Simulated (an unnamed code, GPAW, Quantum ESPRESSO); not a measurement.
# Angle-resolved view of monolayer BaC2, part 4 of 8

How far below the vacuum do the levels of monolayer BaC2 lie, and where along the normal do they sit? Spin–orbit coupling is left out of the bands unless a step names it.

unnamed code, Quantum ESPRESSO 7.5 and GPAW 26.7.0; DFT, LDA, plane-wave PAW, default files, scalar-relativistic (the session's first sound run).

So far, gap on the k-mesh (eV): step 2 (the crystal that the slab is cut from) 1.50.

## 5. Quantum ESPRESSO: self-consistent run

This step: DFT, LDA, plane waves, ultrasoft GBRV pseudopotentials, scalar-relativistic (Quantum ESPRESSO 7.5).

The main run's cell is run in Quantum ESPRESSO, with other potentials, to see which digits hang on the program.

File scf.in:

```
&control
  calculation = 'scf'
  prefix = 'pes'
  outdir = './tmp'
  pseudo_dir = './pp'
  tprnfor = .true.
/
&system
  ibrav = 0
  nat = 3
  ntyp = 2
  ecutwfc = 40.0
  ecutrho = 200.0
  occupations = 'smearing'
  nbnd = 17
  smearing = 'fd'
  degauss = 0.00147
/
&electrons
  conv_thr = 3e-09
  mixing_beta = 0.3
  electron_maxstep = 120
  mixing_mode = 'local-TF'
/
ATOMIC_SPECIES
C 12.0110 c_lda_v1.2.uspp.F.UPF
Ba 137.3270 ba_lda_v1.uspp.F.UPF
CELL_PARAMETERS angstrom
 4.407042000 0.000000000 0.000000000
 0.000000000 4.407042000 0.000000000
 0.000000000 0.000000000 16.264919868
ATOMIC_POSITIONS crystal
C -0.000000000 -0.000000000 0.538673984
Ba 0.500000000 0.500000000 0.500000000
C -0.000000000 0.000000000 0.461326016
K_POINTS automatic
6 6 1 0 0 0
```

Command:

```bash
$ OMP_NUM_THREADS=1 mpirun -n 8 pw.x -nk 4 -in scf.in > scf.out
```

Output:

```text
Program PWSCF v.7.5 starts

     This program is part of the open-source Quantum ESPRESSO suite
     for quantum simulation of materials; please cite
         "P. Giannozzi et al., J. Phys.:Condens. Matter 21 395502 (2009);
         "P. Giannozzi et al., J. Phys.:Condens. Matter 29 465901 (2017);
         "P. Giannozzi et al., J. Chem. Phys. 152 154105 (2020);
          URL
     in publications or presentations arising from this work. More details at

     Parallel version (MPI & OpenMP), running on       8 processor cores
     Number of MPI processes:                 8
     Threads/MPI process:                     1

     MPI processes distributed on     1 nodes
     10101 MiB available memory on the printing compute node when the environment starts

     Current dimensions of program PWSCF are:
     Max number of different atomic species (ntypx) = 10
     Max number of k-points (npk) =  40000
     Max angular momentum in pseudopotentials (lmaxx) =  4
     Message from routine setup:
     using ibrav=0 with symmetry is DISCOURAGED, use correct ibrav instead

     K-points division:     npool     =       4
     R & G space division:  proc/nbgrp/npool/nimage =       2
     Subspace diagonalization in iterative solution of the eigenvalue problem:
     a serial algorithm will be used

     Parallelization info
     --------------------
     sticks:   dense  smooth     PW     G-vecs:    dense   smooth      PW
     Min         550     441    130                50914    36466    5798
     Max         551     444    131                50925    36469    5801
     Sum        1101     885    261               101839    72935   11599

     Using Slab Decomposition

     bravais-lattice index     =            0
     lattice parameter (alat)  =       8.3281  a.u.
     unit-cell volume          =    2131.7826 (a.u.)^3
     number of atoms/cell      =            3
     number of atomic types    =            2
     number of electrons       =        18.00
     number of Kohn-Sham states=           17
     kinetic-energy cutoff     =      40.0000  Ry
     charge density cutoff     =     200.0000  Ry
     scf convergence threshold =      3.0E-09
     mixing beta               =       0.3000
     number of iterations used =            8  local-TF  mixing
     Exchange-correlation= SLA  PZ   NOGX NOGC
                           (   1   1   0   0   0   0   0)

     celldm(1)=   8.328102  celldm(2)=   0.000000  celldm(3)=   0.000000
     celldm(4)=   0.000000  celldm(5)=   0.000000  celldm(6)=   0.000000

     crystal axes: (cart. coord. in units of alat)
               a(1) = (   1.000000   0.000000   0.000000 )
               a(2) = (   0.000000   1.000000   0.000000 )
               a(3) = (   0.000000   0.000000   3.690666 )

     reciprocal axes: (cart. coord. in units 2 pi/alat)
               b(1) = (  1.000000  0.000000  0.000000 )
               b(2) = (  0.000000  1.000000  0.000000 )
               b(3) = (  0.000000  0.000000  0.270954 )

     PseudoPot. # 1 for C  read from file:
     ./pp/c_lda_v1.2.uspp.F.UPF
     Pseudo is Ultrasoft + core correction, Zval =  4.0
     Generated by new atomic code, or converted to UPF format
     Using radial grid of  721 points,  4 beta functions with:
                l(1) =   0
                l(2) =   0
                l(3) =   1
                l(4) =   1
     Q(r) pseudized with  8 coefficients,  rinner =    1.100   1.100   1.100

     PseudoPot. # 2 for Ba read from file:
     ./pp/ba_lda_v1.uspp.F.UPF
     Pseudo is Ultrasoft + core correction, Zval = 10.0
     Generated by new atomic code, or converted to UPF format
     Using radial grid of  907 points,  7 beta functions with:
                l(1) =   0
                l(2) =   0
                l(3) =   1
                l(4) =   1
                l(5) =   2
                l(6) =   2
                l(7) =   3
     Q(r) pseudized with  6 coefficients,  rinner =    1.700   1.700   1.700
                                                       1.700   1.700   1.700
                                                       1.700

     atomic species   valence    mass     pseudopotential
     C                 4.00    12.01100     C ( 1.00)
     Ba               10.00   137.32700     Ba( 1.00)

     16 Sym. Ops., with inversion, found

   Cartesian axes

     site n.     atom                  positions (alat units)
         1        C      tau(   1) = (   0.0000000   0.0000000   1.9880657  )
         2        Ba     tau(   2) = (   0.5000000   0.5000000   1.8453330  )
         3        C      tau(   3) = (   0.0000000   0.0000000   1.7026002  )

     number of k points=    10  Fermi-Dirac smearing, width (Ry)=  0.0015
                       cart. coord. in units 2pi/alat
        k(    1) = (   0.0000000   0.0000000   0.0000000), wk =   0.0555556
        k(    2) = (   0.0000000   0.1666667   0.0000000), wk =   0.2222222
        k(    3) = (   0.0000000   0.3333333   0.0000000), wk =   0.2222222
        k(    4) = (   0.0000000  -0.5000000   0.0000000), wk =   0.1111111
        k(    5) = (   0.1666667   0.1666667   0.0000000), wk =   0.2222222
        k(    6) = (   0.1666667   0.3333333   0.0000000), wk =   0.4444444
        k(    7) = (   0.1666667  -0.5000000   0.0000000), wk =   0.2222222
        k(    8) = (   0.3333333   0.3333333   0.0000000), wk =   0.2222222
        k(    9) = (   0.3333333  -0.5000000   0.0000000), wk =   0.2222222
        k(   10) = (  -0.5000000  -0.5000000   0.0000000), wk =   0.0555556

     Dense  grid:   101839 G-vectors     FFT dimensions: (  40,  40, 144)

     Smooth grid:    72935 G-vectors     FFT dimensions: (  36,  36, 125)

     Initial potential from superposition of free atoms

     starting charge      17.9872, renormalised to      18.0000

     negative rho (up, down):  9.815E-02 0.000E+00
     Starting wfcs are   21 randomized atomic wfcs

     Self-consistent Calculation

     iteration #  1     ecut=    40.00 Ry     beta= 0.30
     Davidson diagonalization with overlap
     ethr =  1.00E-02,  avg # of iterations =  2.2

     negative rho (up, down):  9.557E-02 0.000E+00

     total energy              =     -93.43459822 Ry
     estimated scf accuracy    <       0.89846616 Ry

     iteration #  2     ecut=    40.00 Ry     beta= 0.30
     Davidson diagonalization with overlap
[...]
iteration #  5     ecut=    40.00 Ry     beta= 0.30
     Davidson diagonalization with overlap
     ethr =  3.15E-04,  avg # of iterations =  5.6

     negative rho (up, down):  9.243E-02 0.000E+00

     total energy              =     -93.24755052 Ry
     estimated scf accuracy    <       0.00771219 Ry

     iteration #  6     ecut=    40.00 Ry     beta= 0.30
     Davidson diagonalization with overlap
     ethr =  4.28E-05,  avg # of iterations =  5.4

     negative rho (up, down):  9.692E-02 0.000E+00

     total energy              =     -93.24445766 Ry
     estimated scf accuracy    <       0.00860316 Ry

     iteration #  7     ecut=    40.00 Ry     beta= 0.30
     Davidson diagonalization with overlap
     ethr =  4.28E-05,  avg # of iterations =  6.2

     negative rho (up, down):  1.082E-01 0.000E+00

     total energy              =     -93.24457022 Ry
     estimated scf accuracy    <       0.00285381 Ry

     iteration #  8     ecut=    40.00 Ry     beta= 0.30
     Davidson diagonalization with overlap
     ethr =  1.59E-05,  avg # of iterations =  6.5

     negative rho (up, down):  1.042E-01 0.000E+00

     total energy              =     -93.24445904 Ry
     estimated scf accuracy    <       0.00107379 Ry

     iteration #  9     ecut=    40.00 Ry     beta= 0.30
     Davidson diagonalization with overlap
     ethr =  5.97E-06,  avg # of iterations =  5.2

     negative rho (up, down):  9.382E-02 0.000E+00

     total energy              =     -93.24446189 Ry
     estimated scf accuracy    <       0.00033598 Ry

     iteration # 10     ecut=    40.00 Ry     beta= 0.30
     Davidson diagonalization with overlap
     ethr =  1.87E-06,  avg # of iterations =  7.2

     negative rho (up, down):  9.300E-02 0.000E+00

     total energy              =     -93.24449133 Ry
     estimated scf accuracy    <       0.00009854 Ry

     iteration # 11     ecut=    40.00 Ry     beta= 0.30
     Davidson diagonalization with overlap
     ethr =  5.47E-07,  avg # of iterations =  5.4

     negative rho (up, down):  9.237E-02 0.000E+00

     total energy              =     -93.24452584 Ry
     estimated scf accuracy    <       0.00003057 Ry

     iteration # 12     ecut=    40.00 Ry     beta= 0.30
     Davidson diagonalization with overlap
     ethr =  1.70E-07,  avg # of iterations =  6.1

     negative rho (up, down):  9.261E-02 0.000E+00

     total energy              =     -93.24453084 Ry
     estimated scf accuracy    <       0.00000114 Ry

     iteration # 13     ecut=    40.00 Ry     beta= 0.30
     Davidson diagonalization with overlap
     ethr =  6.33E-09,  avg # of iterations =  2.0

     negative rho (up, down):  9.243E-02 0.000E+00

     total energy              =     -93.24453301 Ry
     estimated scf accuracy    <       0.00000033 Ry

     iteration # 14     ecut=    40.00 Ry     beta= 0.30
     Davidson diagonalization with overlap
     ethr =  1.83E-09,  avg # of iterations =  2.5

     negative rho (up, down):  9.245E-02 0.000E+00

     total energy              =     -93.24453294 Ry
     estimated scf accuracy    <       0.00000028 Ry

     iteration # 15     ecut=    40.00 Ry     beta= 0.30
     Davidson diagonalization with overlap
     ethr =  1.55E-09,  avg # of iterations =  2.0

     negative rho (up, down):  9.244E-02 0.000E+00

     total energy              =     -93.24453303 Ry
     estimated scf accuracy    <          3.7E-09 Ry

     iteration # 16     ecut=    40.00 Ry     beta= 0.30
     Davidson diagonalization with overlap
     ethr =  2.05E-11,  avg # of iterations =  2.3

     negative rho (up, down):  9.244E-02 0.000E+00

     End of self-consistent calculation

          k = 0.0000 0.0000 0.0000 (  9105 PWs)   bands (ev):

   -30.3212 -15.5479 -15.2318 -15.2318 -15.0534  -5.6198  -4.0866  -4.0866
    -3.5727  -0.5405   0.6269   1.0329   1.0329   1.5753   1.8732   2.2377
     2.3763

          k = 0.0000 0.1667 0.0000 (  9117 PWs)   bands (ev):

   -30.3168 -15.6550 -15.5390 -15.2179 -14.6381  -5.6454  -4.5142  -4.2878
    -3.3299  -0.0821   0.6978   0.9487   1.1878   1.7029   2.2651   2.4669
     2.8529

          k = 0.0000 0.3333 0.0000 (  9103 PWs)   bands (ev):

   -30.3080 -16.0269 -15.5212 -15.1895 -14.2793  -5.6993  -5.0621  -4.6439
    -3.0773   0.7505   0.9406   1.0869   1.6368   1.7873   2.9228   3.2492
     3.2866

          k = 0.0000-0.5000 0.0000 (  9136 PWs)   bands (ev):

   -30.3036 -16.1649 -15.5122 -15.1752 -14.1467  -5.7274  -5.2846  -4.8045
    -2.9761   0.7742   1.0904   1.5456   2.0002   2.2035   2.5388   3.3816
     3.7279

          k = 0.1667 0.1667 0.0000 (  9124 PWs)   bands (ev):

   -30.3125 -15.7396 -15.5306 -15.2993 -14.5003  -5.6479  -4.8066  -4.2035
    -3.2618   0.3337   0.4939   0.7534   1.6053   1.8584   2.2793   2.5980
     2.9850

          k = 0.1667 0.3333 0.0000 (  9105 PWs)   bands (ev):

   -30.3039 -15.9562 -15.5135 -15.2900 -14.3514  -5.6561  -5.0278  -4.4496
    -3.0716   0.2752   0.8523   1.1885   1.3996   2.4717   2.9132   3.0467
     3.1664

          k = 0.1667-0.5000 0.0000 (  9124 PWs)   bands (ev):

   -30.2996 -16.0612 -15.5049 -15.2589 -14.3074  -5.6619  -5.0331  -4.6752
    -2.9747   0.4096   0.6861   0.8969   2.2481   2.9713   3.4636   3.4984
     3.8484

          k = 0.3333 0.3333 0.0000 (  9098 PWs)   bands (ev):

   -30.2956 -15.8128 -15.4981 -15.4312 -14.5545  -5.5660  -4.8053  -4.2716
    -3.0308  -0.2586   0.2969   1.0684   2.2671   2.8841   3.3068   3.6455
     3.7825

          k = 0.3333-0.5000 0.0000 (  9072 PWs)   bands (ev):

   -30.2915 -15.7746 -15.4903 -15.4189 -14.7040  -5.5190  -4.5184  -4.4018
    -2.9847  -0.2966  -0.2082   1.1942   2.9779   3.2229   3.7523   3.8787
     4.2160

          k =-0.5000-0.5000 0.0000 (  9096 PWs)   bands (ev):

   -30.2874 -15.4957 -15.4957 -15.4830 -15.0362  -5.4404  -4.2538  -4.2538
    -2.9996  -0.5536  -0.5536   1.3845   2.9459   3.8580   3.8581   3.9175
     4.3737

     the Fermi energy is    -2.0066 ev

!    total energy              =     -93.24453303 Ry
     estimated scf accuracy    <          2.1E-09 Ry
     smearing contrib. (-TS)   =       0.00000000 Ry
     internal energy E=F+TS    =     -93.24453303 Ry

     The total energy is F=E-TS. E is the sum of the following terms:
     one-electron contribution =    -226.04321022 Ry
     hartree contribution      =     114.65903272 Ry
     xc contribution           =     -34.50451259 Ry
     ewald contribution        =      52.64415706 Ry

     convergence has been achieved in  16 iterations

     negative rho (up, down):  9.244E-02 0.000E+00

     Forces acting on atoms (cartesian axes, Ry/au):

     atom    1 type  1   force =     0.00000000    0.00000000    0.00657150
     atom    2 type  2   force =     0.00000000    0.00000000    0.00000000
     atom    3 type  1   force =     0.00000000    0.00000000   -0.00657150

     Total force =     0.009294     Total SCF correction =     0.000024

     XML data file, charge density, pseudopotentials, collected wavefunctions

     Called by init_run:

     Called by electrons:

     Called by c_bands:

     Called by *egterg:

     Called by h_psi:

     General routines

     Parallel routines

=------------------------------------------------------------------------------=
   JOB DONE.
=------------------------------------------------------------------------------=
```

Numbers from this step:

```yaml
free_energy: -1268.6565 eV
fermi_energy: -2.007 eV
gap_on_the_k_mesh: 2.421 eV
```

## 6. Quantum ESPRESSO: planar potential

pp.x writes the bare plus Hartree potential and average.x takes its planar mean, whose flat part in the vacuum is the vacuum level.

File pp.in:

```
&inputpp
  prefix = 'pes'
  outdir = './tmp'
  filplot = 'v.dat'
  plot_num = 11
/
```

File average.in:

```
1
v.dat
1.0
400
3
3.779
```

Command:

```bash
$ OMP_NUM_THREADS=1 pp.x -in pp.in > pp.out
$ OMP_NUM_THREADS=1 average.x < average.in > average.out
```

Output:

```text
[banner, memory and clock lines left out]
Program POST-PROC v.7.5 starts

          URL

     ./tmp/pes.save/

     IMPORTANT: XC functional enforced from input :
     Exchange-correlation= PZ
                           (   1   1   0   0   0   0   0)
     Any further DFT definition will be discarded
     Please, verify this is what you really want

     G-vector sticks info

     negative rho (up, down):  9.244E-02 0.000E+00

     Calling punch_plot, plot_num =  11
     Writing data to file  v.dat
     Message from routine chdens:
     namelist plot not found or invalid, exiting
```

Hardware: 1 MPI rank.

This step gave:

```
ionisation potential, upper face                                    : 5.32 eV
upper vacuum level less the lowest empty level (Kohn–Sham affinity) : 2.899 eV
ionisation potential, lower face                                    : 5.32 eV
```

From the valence-band maximum. Table of planar mean, electrostatic potential by z:

```
z (Å)  planar mean, electrostatic potential (eV)
  0.0                                       5.32
  0.5                                       5.32
  1.0                                       5.32
  1.5                                       5.32
  2.0                                       5.32
  2.5                                       5.32
  3.0                                       5.32
  3.5                                       5.32
  4.0                                       5.32
  4.5                                       5.31
  5.0                                       5.30
  5.5                                       5.23
  6.0                                       5.00
  6.5                                       4.13
  7.0                                      0.810
  7.5                                      -5.45
  8.0                                      -4.63
  8.5                                      -5.65
  9.0                                      -2.89
  9.5                                       2.92
 10.0                                       4.68
 10.5                                       5.15
 11.0                                       5.27
 11.5                                       5.31
 12.0                                       5.32
 12.5                                       5.32
 13.0                                       5.32
 13.5                                       5.32
 14.0                                       5.32
 14.5                                       5.32
 15.0                                       5.32
 15.5                                       5.32
 16.0                                       5.32
```

(Part 4 of 8 ends here.)

[Logs are printed without paths, hosts, clocks, repeated set-up lines and the standing remarks that a program may print on its own settings, such as how far it seeks lower states.]

[Hosts, paths, dates, database ids (printed as entryN), source tags and the programs' standing remarks are cut or masked in the printed files.]

[Maps of the electrostatic potential energy from the unnamed code leave out the sawtooth potential of an applied field or a dipole correction, so their vacuum need not be flat; work functions include it.]
